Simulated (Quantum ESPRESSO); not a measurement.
# KI (Fm-3m): functionals and potentials for phonons, part 4 of 4

Wanted: the same phonon run on KI (Fm-3m) at several levels.

Quantum ESPRESSO 7.5; DFT LDA, scalar-relativistic, plane waves, PseudoDojo norm-conserving pseudopotentials.

So far. Step 11 (Modes with the sum rule, PBE, PseudoDojo NC): With PBE and PseudoDojo NC the highest optical mode lies at 88 cm⁻¹, -23.6 % from the first level, in a cell 16.9 % larger. Step 13 (The LO-TO splitting (0 0 1)): The field moves one mode, from 88 to 127 cm⁻¹; the others stay.

## 16. Linear response at Γ, PBEsol, PseudoDojo NC

Level of this step: DFT PBEsol, scalar-relativistic, plane waves, PseudoDojo norm-conserving pseudopotentials (Quantum ESPRESSO).

It starts from a fresh copy of the ground state of step 15.

File ph.in:

```
phonons
&inputph
   prefix = 'x'
   outdir = './tmp'
   fildyn = 'g.dyn'
   tr2_ph = 1.0d-18
   epsil = .true.
/
0.000000000000 0.000000000000 0.000000000000
```

On the command line:

```bash
> OMP_NUM_THREADS=1 mpirun -n 4 ph.x -nk 4 -in ph.in > ph.out
```

What it wrote:

```text
[banners, grids, parts of the stress and lines that vanish by symmetry left out]
[banner, memory and clock lines left out]
Program PHONON v.7.5

[...]
Exchange-correlation= PBESOL
                           (   1   4  10   8   0   0   0)
[...]
kinetic-energy cut-off    =      74.0000  Ry
     charge density cut-off    =     296.0000  Ry
     convergence threshold     =      1.0E-18
[...]
Exchange-correlation= PBESOL
                           (   1   4  10   8   0   0   0)
[...]
q = (   0.0000000   0.0000000   0.0000000 )
     49 Sym.Ops. (with q -> -q+G )
     G cutoff =  657.0109  (  49805 G-vectors)     FFT grid: ( 54, 54, 54)
     number of k points=    16
[...]
Mode symmetry, O_h (m-3m)  point group:
[...]
Dielectric constant
[...]
End of electric fields calculation
          Dielectric constant in cartesian axis
          (       2.962436334      -0.000000000       0.000000000 )
[...]
Ey  (        0.00000        1.13471       -0.00000 )
      Ez  (        0.00000       -0.00000        1.13471 )
           atom    2  I     Mean Z*:       -1.13807
      Ex  (       -1.13807       -0.00000       -0.00000 )
      Ey  (        0.00000       -1.13807       -0.00000 )
      Ez  (       -0.00000       -0.00000       -1.13807 )
          Effective charges Sum: Mean:       -0.00336
[...]
Effective charges (d Force / dE) in cartesian axis with asr applied:
           atom    1  K     Mean Z*:        1.13639
[...]
atom    2  I     Mean Z*:       -1.13639
[...]
q = (    0.000000000   0.000000000   0.000000000 )
[...]
freq (    1) =      -0.209912 [THz] =      -7.001919 [cm-1]
     freq (    2) =      -0.209912 [THz] =      -7.001919 [cm-1]
     freq (    3) =      -0.209912 [THz] =      -7.001919 [cm-1]
     freq (    4) =       2.947095 [THz] =      98.304503 [cm-1]
     freq (    5) =       2.947095 [THz] =      98.304503 [cm-1]
     freq (    6) =       2.947095 [THz] =      98.304503 [cm-1]
[...]
Mode symmetry, O_h (m-3m)  point group:
     freq (   1-   3) =         -7.0  [cm-1]   --> T_1u G_15  G_4- I
     freq (   4-   6) =         98.3  [cm-1]   --> T_1u G_15  G_4- I
```

Elapsed: 3.1 min, on 4 MPI ranks of Intel Xeon at 2.70GHz, shared host.

This step gave:

* miss of the charge sum rule: 0.003360 e
* largest acoustic frequency at the zone centre before the sum rule: -7 cm⁻¹
* highest optical zone-centre mode (no LO-TO term): 98.3 cm⁻¹
* lowest optical zone-centre mode: 98.3 cm⁻¹
* mean high-frequency dielectric constant: 2.962
* largest Born charge in size (third of the trace): 1.138 e

Born charge (rows field, columns displacement), before the sum rule (e), principal values of the symmetric part by kind of site:

```tsv
atom	atoms with these values	low	middle	high	mean
K1	1	1.13	1.13	1.13	1.13
I2	1	-1.14	-1.14	-1.14	-1.14
```

In full for I2:

```
-1.14  0.00  0.00
 0.00 -1.14  0.00
 0.00  0.00 -1.14
```

The acoustic modes at Γ come out as far as 7.0 cm⁻¹ from zero, where they should vanish, a small numerical error; the Born charges miss their sum rule by 0.0034 e, which is good.

## 17. Zone-centre analysis, PBEsol, PseudoDojo NC

File dynmat.in:

```
&input
   fildyn = 'g.dyn'
   asr = 'simple'
   fileig = 'dynmat.eig'
   lperm = .true.
/
```

On the command line:

```bash
> dynmat.x -in dynmat.in > dynmat.out
```

What it wrote:

```text
[banners, grids, parts of the stress and lines that vanish by symmetry left out]
[banner, memory and clock lines left out]
Program DYNMAT v.7.5

     Reading Dynamical Matrix from file g.dyn
     ...Force constants read
     ...epsilon and Z* read
     A direction for q was not specified:TO-LO splitting will be absent

     Polarizability (A^3 units)
     multiply by 0.604542 for Clausius-Mossotti correction
        13.422549   -0.000000    0.000000
        -0.000000   13.422549    0.000000
[...]
IR activities are in (D/A)^2/amu units

# mode   [cm-1]    [THz]      IR
    1     -0.00   -0.0000    0.0000
    2      0.00    0.0000    0.0000
    3      0.00    0.0000    0.0000
    4     99.05    2.9694    0.9968
    5     99.05    2.9694    0.9968
    6     99.05    2.9694    0.9968

Electronic dielectric permittivity tensor (relative, adimensional)
[...]
... with zone-center polar mode contributions
[...]
0.000000    5.483615    0.000000
         0.000000    0.000000    5.483615
```

Wall time 0.71 s (1 thread).

This step gave:

```yaml
highest_optical_zone_centre_mode_no_lo_to_term: 99.05 cm⁻¹
lowest_optical_zone_centre_mode: 99.05 cm⁻¹
mean_static_dielectric_constant: 5.484
```

Unit eigenvectors of the mass-weighted matrix after the sum rule; no LO-TO term. Modes at Γ, with each element's share of the kinetic energy:

```tsv
mode	frequency (cm⁻¹)	symmetry	K %	I %
1	0.0	acoustic	24	76
2	0.0	acoustic	24	76
3	0.0	acoustic	24	76
4	99.0	T1u	76	24
5	99.0	T1u	76	24
6	99.0	T1u	76	24
```

With PBEsol and PseudoDojo NC the highest optical mode lies at 99 cm⁻¹, -13.7 % from the first level, in a cell 8.5 % larger.

## 18. A frozen mode, PBEsol, PseudoDojo NC

The atoms are moved along one mode, by 0.015 Å at most in any Cartesian component, and the restoring forces give its frequency without the response code: a check of the response kernel of this functional.

File frozen.in:

```
&control
   calculation = 'scf'
   prefix = 'x'
   outdir = './tmp'
   pseudo_dir = './pseudo'
   tprnfor = .true.
/
&system
   ibrav = 0
   nat = 2
   ntyp = 2
   ecutwfc = 74.0
   occupations = 'fixed'
   nbnd = 10
/
&electrons
   conv_thr = 1.0d-11
   mixing_beta = 0.7
   electron_maxstep = 100
/
ATOMIC_SPECIES
 K      39.0983  K.upf
 I     126.9045  I.upf
CELL_PARAMETERS angstrom
     0.000000000    3.502728156    3.502728156
     3.502728156    0.000000000    3.502728156
     3.502728156    3.502728156    0.000000000
ATOMIC_POSITIONS crystal
 K     -0.002141188   0.002141188   0.002141188
 I      0.500659698   0.499340302   0.499340302
K_POINTS automatic
 6 6 6 0 0 0
```

On the command line:

```bash
> OMP_NUM_THREADS=1 mpirun -n 4 pw.x -nk 4 -in frozen.in > frozen.out
```

What it wrote:

```text
[banners, grids, parts of the stress and lines that vanish by symmetry left out]
[banner, memory and clock lines left out]
Program PWSCF v.7.5

[...]
kinetic-energy cutoff     =      74.0000  Ry
     charge density cutoff     =     296.0000  Ry
     scf convergence threshold =      1.0E-11
[...]
Exchange-correlation= PBESOL
                           (   1   4  10   8   0   0   0)
[...]
8 Sym. Ops. (no inversion) found
[...]
number of k points=    30
[...]
End of self-consistent calculation
[...]
highest occupied, lowest unoccupied level (ev):     1.4627    5.3328
!    total energy              =     -86.11236150 Ry
[...]
convergence has been achieved in   9 iterations
[...]
atom    1 type  1   force =    -0.00082314    0.00000000   -0.00000000
     atom    2 type  2   force =     0.00082314   -0.00000000    0.00000000
     Total force =     0.001164     Total SCF correction =     0.000001

     XML data file, charge density, pseudopotentials, collected wavefunctions
```

Elapsed: 16 s, on 4 MPI ranks.

Numbers from this step:

- frequency from the forces: 99.1 cm⁻¹
- frequency from linear response: 99 cm⁻¹

The forces give 99.1 cm⁻¹ against 99.0 cm⁻¹ from linear response after the sum rule and 98.3 cm⁻¹ before it.

## 19. Modes along a direction of q (0 0 1)

File dynmat.in:

```
&input
   fildyn = 'g.dyn'
   asr = 'simple'
   fileig = 'dynmat.eig'
   q(1) = 0.0
   q(2) = 0.0
   q(3) = 1.0
/
```

On the command line:

```bash
> dynmat.x -in dynmat.in > dynmat.out
```

What it wrote:

```text
[banner, memory and clock lines left out]
Program DYNMAT v.7.5

     Reading Dynamical Matrix from file g.dyn
     ...Force constants read
     ...epsilon and Z* read

     Polarizability (A^3 units)
     multiply by 0.604542 for Clausius-Mossotti correction
        13.422549   -0.000000    0.000000
        -0.000000   13.422549    0.000000
         0.000000   -0.000000   13.422549

     IR activities are in (D/A)^2/amu units

# mode   [cm-1]    [THz]      IR
    1     -0.00   -0.0000    0.0000
    2     -0.00   -0.0000    0.0000
    3      0.00    0.0000    0.0000
    4     99.05    2.9694    0.9968
    5     99.05    2.9694    0.9968
    6    134.76    4.0400    0.9968
```

Run time: 0.66 s. Hardware: 1 thread.

Read from the output:

- highest mode moved by the LO-TO term: 134.8 cm⁻¹

Zone-centre frequencies as printed; negative means imaginary. Modes:

```tsv
mode	frequency (cm⁻¹)
1	0
2	0
3	0
4	99.05
5	99.05
6	134.8
```

The field moves one mode, from 99 to 135 cm⁻¹; the others stay.

## 20. All levels side by side

Simple sum rule. Levels:

```tsv
functional	potentials	ecutwfc (Ry)	k mesh	volume (Å³/atom)	pressure (GPa)	gap (eV)	optical mode 1 (cm⁻¹)	optical mode 2 (cm⁻¹)	optical mode 3 (cm⁻¹)	mean ε∞	CPU time (s)
LDA	PseudoDojo norm-conserving	72	6x6x6	39.6	0	3.866	114.8	114.8	114.8	3.134	754
PBE	PseudoDojo norm-conserving	74	6x6x6	46.28	0	3.851	87.74	87.74	87.74	2.809	969.9
PBEsol	PseudoDojo norm-conserving	74	6x6x6	42.98	0	3.87	99.05	99.05	99.05	2.962	771.8
```

## 21. Results

| Quantity | Value |
| --- | --- |
| space group after relaxation | Fm-3m |
| volume per atom | 39.6 Å³ |
| gap on the k-mesh | 3.87 eV |
| highest optical zone-centre mode (no LO-TO term) | 114.8 cm⁻¹ |
| highest mode moved by the LO-TO term | 146 cm⁻¹ |
| mean high-frequency dielectric constant | 3.13 |
| largest Born charge in size (third of the trace) | 1.11 e |
| mean static dielectric constant | 5.07 |
| imaginary optical modes at the zone centre, first level (no q mesh in this session) | none |
| highest listed optical mode, LDA with PseudoDojo NC | 114.8 cm⁻¹ |
| highest listed optical mode, PBE with PseudoDojo NC | 87.74 cm⁻¹ |
| highest listed optical mode, PBEsol with PseudoDojo NC | 99.05 cm⁻¹ |

In words: Counted from their means, the levels span 15.6 % in volume and 26.9 % in the highest listed mode. Levels with a larger cell give a softer mode. ε∞ runs from 2.809 to 3.134 over the levels. At the LDA level the optical modes of KI (Fm-3m) at the zone centre (no LO-TO term) lie at 115 cm⁻¹. Along the directions run, the highest mode that the macroscopic field moves lies at 146 cm⁻¹. Lattice motion raises the mean dielectric constant from 3.134 to 5.070. The Born charge of I is -1.110 e against a formal charge of -1, somewhat above it. The Lyddane-Sachs-Teller relation holds: (ωLO/ωTO)² is 1.62 and ε₀/ε∞ is 1.62. These are harmonic frequencies at zero temperature: anharmonic shifts and linewidths and thermal expansion are left out. Spin-orbit coupling is left out, which can matter for the heavy elements here.

[Host names and launcher messages were left out of these logs when they were recorded.]

[Logs are printed without paths, hosts, clocks, repeated set-up lines and the standing remarks that a program may print on its own settings, such as how far it seeks lower states.]

[Hosts, paths, dates, database ids (printed as entryN), source tags and the programs' standing remarks are cut or masked in the printed files.]
